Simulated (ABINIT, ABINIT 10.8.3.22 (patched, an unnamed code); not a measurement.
# Quasiparticle gap of SiC (Moissanite) in ABINIT

Aim: the G0W0 gap of SiC (Moissanite) on LDA, step by step.

Program: ABINIT 10.8.3.22 (patched build). Level of theory: LDA and many-body steps on it, plane waves. Results are calculated unless marked as measured.

**Experimental background.**

- Gap 3.33 eV: band gap at cryogenic temperature; bulk crystal (literature value) (quoted in “Silicon carbide diodes for neutron detection”, 2020, arxiv:2009.14696).

Report form: the programs' logs are mostly left out.

### Step 1. The structure

It takes space group P6_3mc (No. 186, hexagonal). The conventional cell has a = 3.076 Å, b = 3.076 Å, c = 5.048 Å, α = 90.00°, β = 90.00°, γ = 120.00°. Nearest to Si lie 4 C at 1.87 to 1.94 Å. C has 4 Si at 1.87 to 1.94 Å nearest. Farther neighbours are not listed.

Structure file:

```cif
data_structure
_symmetry_space_group_name_H-M 'P6_3mc'
_symmetry_Int_Tables_number 186
_cell_length_a 3.0760
_cell_length_b 3.0760
_cell_length_c 5.0480
_cell_angle_alpha 90.000
_cell_angle_beta 90.000
_cell_angle_gamma 120.000
_cell_volume 41.36
loop_
_atom_site_label
_atom_site_type_symbol
_atom_site_symmetry_multiplicity
_atom_site_Wyckoff_symbol
_atom_site_fract_x
_atom_site_fract_y
_atom_site_fract_z
_atom_site_occupancy
Si1 Si 2 b 0.33333 0.66667 0.00000 1
C1 C 2 b 0.33333 0.66667 0.38500 1
```

The cell and positions come from the Crystallography Open Database and are kept as given unless a step says otherwise.

### Step 2. Ground state

This step: ABINIT 10.8.3.22 (patched build); DFT, LDA, plane waves, norm-conserving pseudopotentials.

The ground-state density comes first.

run.abi reads:

```
acell 3*1.0 Angstrom
rprim 
  3.075999999976 0.000000000005 0.000000000000
  -1.537999999993 2.663894142018 0.000000000000
  0.000000000000 0.000000000000 5.048000000000
ntypat 2
znucl 14 6
natom 4
typat 1 1 2 2
xred 
  0.333333333333 0.666666666667 0.000000000000
  0.666666666667 0.333333333333 0.500000000000
  0.333333333333 0.666666666667 0.385000000000
  0.666666666667 0.333333333333 0.885000000000
pp_dirpath "pseudos"
pseudos "Si.upf, C.upf"
ecut 37
ngkpt 6 6 4
nshiftk 1
shiftk 0 0 0
kptopt 1
chksymbreak 0
nband 14
occopt 1
tolvrs 1e-10
nstep 60
prtwf 0
optforces 0
optstress 0
indata_prefix "in"
outdata_prefix "out"
tmpdata_prefix "tmp"
```

Run with:

```sh
$ abinit run.abi > log
```

Run time: 33 s. Hardware: 1 MPI rank of Arm Neoverse N1, shared host; peak memory 0.07 GiB.

This step gave:

```yaml
total_energy: -561.3949 eV
gap: 2.222 eV
k_of_the_valence_top: 0, 0, 0
k_of_the_conduction_bottom: 0.3333, 0.3333, 0
least_direct_gap: 3.994 eV
```

The gap is indirect, with the least direct gap 1.77 eV higher.

### Step 3. Bands along the symmetry lines

Levels along a band path, at the cheap level, show where the edges lie and whether the meshes to come will hold them.

run.abi reads:

```
acell 3*1.0 Angstrom
rprim 
  3.075999999976 0.000000000005 0.000000000000
  -1.537999999993 2.663894142018 0.000000000000
  0.000000000000 0.000000000000 5.048000000000
ntypat 2
znucl 14 6
natom 4
typat 1 1 2 2
xred 
  0.333333333333 0.666666666667 0.000000000000
  0.666666666667 0.333333333333 0.500000000000
  0.333333333333 0.666666666667 0.385000000000
  0.666666666667 0.333333333333 0.885000000000
pp_dirpath "pseudos"
pseudos "Si.upf, C.upf"
ecut 37
iscf -2
irdden 1
kptopt 0
nkpt 75
kpt 
  0.00000000 0.00000000 0.00000000
  0.06250000 0.00000000 0.00000000
  0.12500000 0.00000000 0.00000000
  0.18750000 0.00000000 0.00000000
  0.25000000 0.00000000 0.00000000
  0.31250000 0.00000000 0.00000000
  0.37500000 0.00000000 0.00000000
  0.43750000 0.00000000 0.00000000
  0.50000000 0.00000000 0.00000000
  0.47916667 0.04166667 0.00000000
  0.45833333 0.08333333 0.00000000
  0.43750000 0.12500000 0.00000000
  0.41666666 0.16666666 0.00000000
  0.39583333 0.20833333 0.00000000
  0.37500000 0.25000000 0.00000000
  0.35416666 0.29166666 0.00000000
  0.33333333 0.33333333 0.00000000
  0.29166666 0.29166666 0.00000000
  0.25000000 0.25000000 0.00000000
  0.20833333 0.20833333 0.00000000
  0.16666666 0.16666666 0.00000000
  0.12500000 0.12500000 0.00000000
  0.08333333 0.08333333 0.00000000
  0.04166667 0.04166667 0.00000000
  0.00000000 0.00000000 0.00000000
  0.00000000 0.00000000 0.06250000
  0.00000000 0.00000000 0.12500000
  0.00000000 0.00000000 0.18750000
  0.00000000 0.00000000 0.25000000
  0.00000000 0.00000000 0.31250000
  0.00000000 0.00000000 0.37500000
  0.00000000 0.00000000 0.43750000
  0.00000000 0.00000000 0.50000000
  0.06250000 0.00000000 0.50000000
  0.12500000 0.00000000 0.50000000
  0.18750000 0.00000000 0.50000000
  0.25000000 0.00000000 0.50000000
  0.31250000 0.00000000 0.50000000
  0.37500000 0.00000000 0.50000000
  0.43750000 0.00000000 0.50000000
  0.50000000 0.00000000 0.50000000
  0.47916667 0.04166667 0.50000000
  0.45833333 0.08333333 0.50000000
  0.43750000 0.12500000 0.50000000
  0.41666666 0.16666666 0.50000000
  0.39583333 0.20833333 0.50000000
  0.37500000 0.25000000 0.50000000
  0.35416666 0.29166666 0.50000000
  0.33333333 0.33333333 0.50000000
  0.29166666 0.29166666 0.50000000
  0.25000000 0.25000000 0.50000000
  0.20833333 0.20833333 0.50000000
  0.16666666 0.16666666 0.50000000
  0.12500000 0.12500000 0.50000000
  0.08333333 0.08333333 0.50000000
  0.04166667 0.04166667 0.50000000
  0.00000000 0.00000000 0.50000000
  0.50000000 0.00000000 0.50000000
  0.50000000 0.00000000 0.43750000
  0.50000000 0.00000000 0.37500000
  0.50000000 0.00000000 0.31250000
  0.50000000 0.00000000 0.25000000
  0.50000000 0.00000000 0.18750000
  0.50000000 0.00000000 0.12500000
  0.50000000 0.00000000 0.06250000
  0.50000000 -0.00000000 0.00000000
  0.33333333 0.33333333 0.50000000
  0.33333333 0.33333333 0.43750000
  0.33333333 0.33333333 0.37500000
  0.33333333 0.33333333 0.31250000
  0.33333333 0.33333333 0.25000000
  0.33333333 0.33333333 0.18750000
  0.33333333 0.33333333 0.12500000
  0.33333333 0.33333333 0.06250000
  0.33333333 0.33333333 0.00000000
istwfk *1
nband 15
nbdbuf 2
tolwfr 1e-08
nstep 40
prtwf 0
prtvol 0
indata_prefix "in"
outdata_prefix "out"
tmpdata_prefix "tmp"
```

Run with:

```sh
$ abinit run.abi > log
```

Elapsed: 71 s, on 1 MPI rank; peak memory 0.11 GiB.

Numbers from this step:

- gap: 2.222 eV
- k of the valence top: 0, 0, 0
- k of the conduction bottom: 0.3333, 0.3333, 0
- least direct gap: 3.994 eV

The gap is 2.222 eV, as in the run before at this level.

The electronic bands at the labelled points (eV, zero at the top of the highest filled band; v1 is the highest filled band, c1 the lowest empty one):

| point | v4 | v3 | v2 | v1 | c1 | c2 | c3 | c4 |
| --- | --- | --- | --- | --- | --- | --- | --- | --- |
| Γ | -1.56 | -0.27 | -0.27 | 0.00 | 4.58 | 6.03 | 6.41 | 6.41 |
| halfway | -3.19 | -2.75 | -0.93 | -0.90 | 3.80 | 5.65 | 6.94 | 7.61 |
| M | -5.45 | -3.55 | -3.29 | -1.49 | 2.50 | 4.13 | 6.68 | 7.14 |
| halfway | -5.50 | -4.80 | -3.36 | -2.83 | 3.17 | 4.87 | 7.43 | 8.21 |
| K | -6.49 | -4.13 | -4.05 | -4.05 | 2.22 | 7.86 | 8.55 | 8.55 |
| halfway | -4.34 | -3.06 | -1.74 | -1.18 | 5.01 | 5.55 | 6.72 | 6.87 |
| Γ | -1.56 | -0.27 | -0.27 | 0.00 | 4.58 | 6.03 | 6.41 | 6.41 |
| halfway | -1.39 | -1.39 | -0.49 | -0.49 | 4.86 | 6.53 | 6.53 | 6.77 |
| A | -0.96 | -0.96 | -0.96 | -0.96 | 5.65 | 5.65 | 7.08 | 7.08 |
| halfway | -3.08 | -3.08 | -1.96 | -1.96 | 4.28 | 4.28 | 7.04 | 7.04 |
| L | -2.69 | -2.69 | -2.34 | -2.34 | 3.11 | 3.11 | 4.90 | 4.90 |
| halfway | -4.47 | -4.47 | -1.95 | -1.95 | 4.07 | 4.07 | 6.02 | 6.02 |
| H | -5.89 | -5.89 | -1.76 | -1.76 | 4.77 | 4.77 | 5.87 | 5.87 |
| halfway | -3.20 | -3.20 | -2.66 | -2.66 | 4.95 | 4.95 | 7.25 | 7.25 |
| A | -0.96 | -0.96 | -0.96 | -0.96 | 5.65 | 5.65 | 7.08 | 7.08 |
| jump to L | -2.69 | -2.69 | -2.34 | -2.34 | 3.11 | 3.11 | 4.90 | 4.90 |
| halfway | -4.17 | -3.32 | -2.35 | -1.90 | 2.84 | 3.13 | 6.32 | 6.75 |
| M | -5.45 | -3.55 | -3.29 | -1.49 | 2.50 | 4.13 | 6.68 | 7.14 |
| jump to H | -5.89 | -5.89 | -1.76 | -1.76 | 4.77 | 4.77 | 5.87 | 5.87 |
| halfway | -6.69 | -4.78 | -2.85 | -2.85 | 3.41 | 6.28 | 6.28 | 7.56 |
| K | -6.49 | -4.13 | -4.05 | -4.05 | 2.22 | 7.86 | 8.55 | 8.55 |

### Step 4. Empty states on the mesh, 3×3×2 mesh, 143 bands

The sums over transitions need many empty states on a uniform mesh; this step solves for them.

run.abi reads:

```
acell 3*1.0 Angstrom
rprim 
  3.075999999976 0.000000000005 0.000000000000
  -1.537999999993 2.663894142018 0.000000000000
  0.000000000000 0.000000000000 5.048000000000
ntypat 2
znucl 14 6
natom 4
typat 1 1 2 2
xred 
  0.333333333333 0.666666666667 0.000000000000
  0.666666666667 0.333333333333 0.500000000000
  0.333333333333 0.666666666667 0.385000000000
  0.666666666667 0.333333333333 0.885000000000
pp_dirpath "pseudos"
pseudos "Si.upf, C.upf"
ecut 37
ngkpt 3 3 2
nshiftk 1
shiftk 0 0 0
kptopt 1
chksymbreak 0
iscf -2
irdden 1
istwfk *1
nband 143
nbdbuf 12
tolwfr 1e-09
nstep 60
prtvol 0
indata_prefix "in"
outdata_prefix "out"
tmpdata_prefix "tmp"
```

Run with:

```sh
$ abinit run.abi > log
```

The job ended after 1.8 min (1 MPI rank; peak memory 0.1 GiB).

This step gave:

- gap: 2.222 eV
- k of the valence top: 0, 0, 0
- k of the conduction bottom: 0.3333, 0.3333, 0
- least direct gap: 4.311 eV
- k points computed: 6
- lowest point of the top converged band, above the valence top: 101.6631 eV

On this mesh the gap is 2.222 eV.

### Step 5. Screening, 3×3×2 mesh, 131 bands, screening to 217.7 eV

The RPA dielectric matrix is built and inverted for each q.

This step: RPA screening on LDA, plane waves, norm-conserving pseudopotentials.

Edit run.abi of step 4 so:

```diff
@@ -22,10 +22,11 @@
 chksymbreak 0
-iscf -2
-irdden 1
 istwfk *1
-nband 143
-nbdbuf 12
-tolwfr 1e-09
-nstep 60
-prtvol 0
+occopt 1
+irdwfk 1
+optdriver 3
+nband 131
+ecuteps 8
+inclvkb 2
+awtr 1
+symchi 1
 indata_prefix "in"
```

Run with:

```sh
$ abinit run.abi > log
```

Run time: 62 s. Hardware: 1 MPI rank; peak memory 0.37 GiB.

Numbers from this step:

```yaml
eps_infinity_with_local_fields_on_this_mesh_along_the_program_s_q_direction: 8.797
the_same_without_local_fields: 9.639
plasma_frequency: 23.09 eV
plane_waves_in_the_screening_matrix: 313
```

Local fields lower ε∞ by 9 %. On a Γ-centred mesh this coarse the value itself is usually too large, while a short band sum pulls it down.

### Step 6. Self-energy, 3×3×2 mesh, 131 bands, screening to 217.7 eV

The self-energy is evaluated for the states that the input lists, and the levels follow from it, in one-shot runs by the linearised quasiparticle equation.

This step: G0W0 on LDA, plane waves, norm-conserving pseudopotentials.

Edit run.abi of step 5 so:

```diff
@@ -25,8 +25,19 @@
 irdwfk 1
-optdriver 3
+optdriver 4
 nband 131
+gwcalctyp 0
+ecutsigx 37
+symsigma 1
+nkptgw 3
+kptgw 
+  0.0000000000 0.0000000000 0.0000000000
+  0.3333333333 0.3333333333 0.0000000000
+  0.3333333333 0.0000000000 0.0000000000
+bdgw 
+  6 10
+  7 10
+  7 10
 ecuteps 8
-inclvkb 2
-awtr 1
-symchi 1
+irdscr 1
+ppmodel 1
 indata_prefix "in"
```

Run with:

```sh
$ abinit run.abi > log
```

Run time: 1.9 min. Hardware: 1 MPI rank; peak memory 0.4 GiB.

Numbers from this step:

| Quantity | Value |
| --- | --- |
| G0W0 gap on the points computed | 2.961 eV |
| starting gap on the mesh | 2.222 eV |
| k of the valence top | 0, 0, 0 |
| k of the conduction bottom | 0.3333, 0.3333, 0 |
| Z at the valence top | 0.796 |
| Z at the conduction bottom | 0.827 |
| least direct G0W0 gap on the computed points | 5.328 eV |

The gap on the mesh goes from 2.22 eV to 2.96 eV, a correction of +0.74 eV.

Limits: finite bands, cutoff and mesh; coarse k mesh. v1 is the top filled band, c1 the lowest empty one. The levels before and after the correction (eV, zero at the valence-band top of each column):

|  | conduction bottom | valence top |
| --- | --- | --- |
| Kohn-Sham | 2.22 | 0.00 |
| G0W0 | 2.96 | 0.00 |

|  | level | energy (eV) |
| --- | --- | --- |
| Kohn-Sham | Γ v3-v2 | -0.273 |
| Kohn-Sham | Γ v1 | 0.000 |
| Kohn-Sham | Γ c1 | 4.582 |
| Kohn-Sham | Γ c2 | 6.034 |
| Kohn-Sham | (0.333 0.333 0) v2-v1 | -4.051 |
| Kohn-Sham | (0.333 0.333 0) c1 | 2.222 |
| Kohn-Sham | (0.333 0.333 0) c2 | 7.861 |
| G0W0 | Γ v3-v2 | -0.386 |
| G0W0 | Γ v1 | 0.000 |
| G0W0 | Γ c1 | 5.412 |
| G0W0 | Γ c2 | 6.774 |
| G0W0 | (0.333 0.333 0) v2-v1 | -4.377 |
| G0W0 | (0.333 0.333 0) c1 | 2.961 |
| G0W0 | (0.333 0.333 0) c2 | 8.905 |

### Step 7. Where the time went

Times are wall times on 1 MPI rank of Arm Neoverse N1, shared host, good to a factor of about two.

| step | time | share | memory (GiB) |
| --- | --- | --- | --- |
| ground state | 33 s | 9 % | 0.07 |
| bands along the symmetry lines | 71 s | 18 % | 0.11 |
| empty states on the mesh | 1.8 min | 28 % | 0.1 |
| screening | 62 s | 16 % | 0.37 |
| self-energy | 1.9 min | 29 % | 0.4 |

### Step 8. Results

```
LDA gap              : 2.22 eV, indirect
G0W0 gap on the mesh : 2.96 eV
GW settings          : 3×3×2 mesh, 131 bands, screening to 217.7 eV, Godby-Needs plasmon pole
known limits         : not at the basis limit; coarse k mesh
```

**Reading.** G0W0 moves the gap on the mesh from 2.22 eV to 2.96 eV (+0.74 eV), with Z of 0.80 and 0.83 at the edges. Local fields lower the RPA ε∞ on this mesh from 9.64 to 8.80; a Γ-centred mesh this coarse tends to raise both, most where the direct gap is narrow, while a short band sum lowers them. Only 3 of the mesh's irreducible points were corrected, so a valley elsewhere could overtake. Against experiment, by G0W0@LDA: the gap of 2.96 eV lies −0.37 eV from the measured 3.33 eV (kind not stated, quoted 2020). The calculation has static nuclei and no excitons; a measured gap holds zero-point and thermal motion, which mostly lowers it. Bands and cutoff are finite, so the gap is not at the basis limit. The miss can reach some tenths of an eV and take either sign; the mesh is an error of its own. In the G0W0 run levels were corrected at 3 k points alone, so a gap called «on the mesh» is the least over those, and an edge elsewhere would be missed. The 3×3×2 mesh is coarse for this cell, which bears on the long-range parts of exchange and screening.

[Paths, hosts, dates, memory and timing lines, banners, echoed tables and standing remarks are left out of the program output.]

[Logs are printed without paths, hosts, clocks, repeated set-up lines and the standing remarks that a program may print on its own settings, such as how far it seeks lower states.]

[Runs of the session that timed out or met a known fault of the program may be left out.]

[Hosts, paths, dates, database ids (printed as entryN), source tags and the programs' standing remarks are cut or masked in the printed files.]

[G0W0 gaps are taken among the corrected bands and points alone; a level outside them can change the order at an edge.]

[Where the unnamed code stands beside ABINIT at settings called matched, ABINIT's density can come from a denser mesh and the files from another edition; pairs whose starting gaps differed by over 0.03 eV were left out, so agreement reads better than it is.]
